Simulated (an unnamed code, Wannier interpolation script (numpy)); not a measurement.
# Strain and the Hall conductivities of CsAu, part 2 of 2

Aim: follow the Hall conductivities of CsAu as the cell is strained.

unnamed code; PBE, plane waves, spinors with spin–orbit coupling; Wannier interpolation.

So far. Step 7 (Berry-phase sums): On the meshes from coarse to fine the spin Hall component z:xy at 300 K reads -15, -15 and -15 (hbar/e) S/cm. The value is small. Step 8 (The state with spin–orbit coupling, the unnamed code): The run, held to time reversal, converged; its Fermi energy lies at 7.20 eV on this program's zero.

## Step 9: The Wannier set

Level of this step: PBE plane-wave DFT on spinors with spin-orbit coupling, PAW potentials; Wannier functions (unnamed code).

The Wannier step is made anew for this run.

Trial orbitals: Cs 6s, Cs 6p, Au 6s, Au 6p and Au 5d (26 spinor functions). The windows are counted from 7.26 eV, midway between the highest filled and the lowest empty state of the run before: outer to 23.0 eV above it, frozen to 3.5 eV.

File input.yaml:

```yaml
crystal:
  lattice:
    - [4.30016116, 0.0, 0.0]
    - [0.0, 4.30016116, 0.0]
    - [0.0, 0.0, 4.30016116]
  atoms:
    - { symbol: Cs, position: [0.5, 0.5, 0.5] }
    - { symbol: Au, position: [0.0, 0.0, 0.0] }
kpoints:
  mp_grid: { grid: [5, 5, 5] }
scf:
  occupations: { method: fermi_dirac, width: 0.05 }
  n_extra_bands: 16
  max_iter: 120
hamiltonian:
  xc: pbe
magnetization:
  noncollinear: true
  spin_orbit: true
checkpoint:
  read: ck
output:
  wannier:
    kmesh: [3, 3, 3]
    projections:
      - { species: Cs, l: s, shell: 6 }
      - { species: Cs, l: p, shell: 6 }
      - { species: Au, l: s, shell: 6 }
      - { species: Au, l: p, shell: 6 }
      - { species: Au, l: d, shell: 5 }
    seedname: w
    disentanglement: { window: [3.46, 30.26], frozen_window: [3.46, 10.75] }
```

Command:

```sh
$ dft run input.yaml --threads 4 --pin off --max-ram 9216MiB --backend cpu --events-out ev --progress --plain --runs-dir out
```

Numbers of over 12 decimals in the logs are rounded to 6 here.

The log of the run:

```text
[...]
Crystal: 2 atoms, lattice volume = 79.516 Å³
Basis set: ecut = 420 eV, 1551 PW (Γ)
Bands: 44, of which v1, the nominal top of the filled ones, is band 28 counted from 1 (27 counted from 0)
Symmetry: 48 space group operations + 48 with time reversal
[...]
k-points: 10 of 125
Projection manifold: j_resolved (fully-relativistic pseudo-atomic orbitals)
[...]
k-point 0: bands = [... 24 lower, 5.0542, 5.0542, 5.3064, 5.3064, 10.8579, 10.8579, 10.8579, 10.8579, ... 12 higher]
  k-point 1: bands = [... 24 lower, 5.1320, 5.1320, 5.3135, 5.3135, 10.1771, 10.1771, 10.8578, 10.8578, ... 12 higher]
  k-point 2: bands = [... 24 lower, 5.3283, 5.3283, 5.6239, 5.6239, 8.2358, 8.2358, 10.8567, 10.8567, ... 12 higher]
  k-point 9: bands = [... 24 lower, 5.3953, 5.3953, 6.1537, 6.1537, 8.5170, 8.5170, 8.9505, 8.9505, ... 12 higher]
[key lines of the parts left out:]
SCF converged after 3 iterations
Magnetization: |M| = 0.0000 μB,  M = (+0.0000, +0.0000, +0.0000) μB
Free energy (F): -18862.338416 eV
Fermi energy:    7.201885 eV
```

Run time: 4.6 s. Hardware: 4 threads of Intel Xeon Gold 6455B (Sapphire Rapids), shared host; peak memory 0.75 GiB; 15 s of CPU time.

The run warns that some states missed the solver's threshold; the test on the path below shows whether that reached the model.

The run wrote the overlaps, projections and energies for the next step.

## Step 10: Sums over the zone

The script again builds its own model from the overlaps and sums it.

File berry.in:

```
seed = w
model = projections
fermi_energy = 7.26071
temperature = 300
threads = 4
meshes = 24 24 24  48 48 48  72 72 72
reduce_mesh = true
outer_window = 3.46 28.75
frozen_window = 3.46 10.75
subspace_iterations = 15
spread_steps = 150
start = atomic
broadening = 0.05
bands_file = bands.tsv
path = 0 0 0  0 0.5 0  0.5 0.5 0  0 0 0  0.5 0.5 0.5  0 0.5 0
check_window = 1.99
```

Command:

```sh
$ python berry.py berry.in
```

The log of the run:

```text
Wannier interpolation of Berry-phase quantities

 bands 90, functions 26, k-points 27 (3 3 3), neighbours 6
 states in the outer window: 64 to 70; frozen: 12 to 16
 subspace: Omega_I = 48.0838 A^2 after 15 iterations; least singular value of the projections 6.71e-11; spread descent 54 steps; share on the trial orbitals 0.9032
 total spread 87.3449 A^2
   n      centre (A)                     spread (A^2)
   1    2.1388    2.3309    1.8843     4.8758
   2    2.1824    2.0093    2.3953     4.8428
   3    2.1649    2.1749    3.2305     6.9092
   4    2.1361    2.1228    1.1425     6.9463
   5    2.3631    2.1509    2.5901     6.1911
   6    1.8731    2.1479    1.7022     6.2058
[...]
sums are averaged over 96 operations of the point group (48 with time reversal)

 bands on the path within 1.99 eV of the Fermi level: miss against the run's own, r.m.s. 341.7 meV, largest 1569 meV (748 levels)
 model ready after 1 s

 anomalous Hall conductivity at the Fermi level (S/cm)
   mesh            T = 0: yz          zx          xy    |  T: yz          zx          xy       seconds   points summed
   24   24   24          0.0         0.0         0.0  |         0.0         0.0         0.0       3.7     13824
   48   48   48          0.0         0.0         0.0  |         0.0         0.0         0.0       1.3      4455
   72   72   72          0.0         0.0         0.0  |         0.0         0.0         0.0       3.3     12285
 mesh 24 24 24: spin Hall z:xy x:yz y:zx     -63.7     -63.7     -63.7; orbital    -316.1    -316.1    -316.1; Nernst   0.000   0.000   0.000
 mesh 48 48 48: spin Hall z:xy x:yz y:zx     -72.9     -72.9     -72.9; orbital    -311.6    -311.6    -311.6; Nernst   0.000   0.000   0.000
 mesh 72 72 72: spin Hall z:xy x:yz y:zx     -73.3     -73.3     -73.3; orbital    -312.2    -312.2    -312.2; Nernst   0.000   0.000   0.000
 largest part removed by the averaging on the shifted mesh 24 24 24 (noise of model and mesh): ahc 2, shc 28, ohc 41

 at the Fermi level, T = 300 K: states below 12.055, density of states 0.107 /eV a cell
[...]
plasma energies xx yy zz (eV):    2.068    2.068    2.068
[...]
spin Hall conductivity ((hbar/e) S/cm); rows current, columns field
   x         0.0        0.0        0.0
             0.0        0.0      -73.3
             0.0       73.3        0.0
   y         0.0        0.0       73.3
             0.0        0.0        0.0
           -73.3        0.0        0.0
   z         0.0      -73.3        0.0
            73.3        0.0        0.0
             0.0        0.0        0.0
 orbital (atom-centred) Hall conductivity ((hbar/e) S/cm); rows current, columns field
   x         0.0        0.0        0.0
             0.0        0.0     -312.2
             0.0      312.2        0.0
   y         0.0        0.0      312.2
             0.0        0.0        0.0
          -312.2        0.0        0.0
   z         0.0     -312.2        0.0
           312.2        0.0        0.0
             0.0        0.0        0.0
[...]
done after 9 s
```

Elapsed: 9.7 s, on 4 threads; peak memory 0.16 GiB; 33 s of CPU time.

The model misses the run's bands near the Fermi energy by more than 50 meV r.m.s. or 400 meV, so its sums are not taken as properties.

This step gave:

* least singular value of the projections: 6.71e-11
* miss along the path near the Fermi energy, r.m.s.: 0.3417 eV
* miss along the path near the Fermi energy, largest: 1.569 eV

## Step 11: What came out

| Item | Value |
| --- | --- |
| comparison | none obtained |

What this shows: Fewer than two runs gave values that stand (unstrained: the model missed its limits and volume strain +0.030: the model missed its limits), so the series gives no comparison.

[Logs and program files are shortened in this print: banners, set-up blocks, solver, clock and traceback lines can be left out without a mark of their own.]

[Logs are printed without paths, hosts, clocks, repeated set-up lines and the standing remarks that a program may print on its own settings, such as how far it seeks lower states.]

[Hosts, paths, dates, database ids (printed as entryN), source tags and the programs' standing remarks are cut or masked in the printed files.]

[Where a cell is said to come from a database of computed structures, the database is the Materials Project.]

[Lattice constants of own cells that a recipe calls measured were typed without a cited source.]
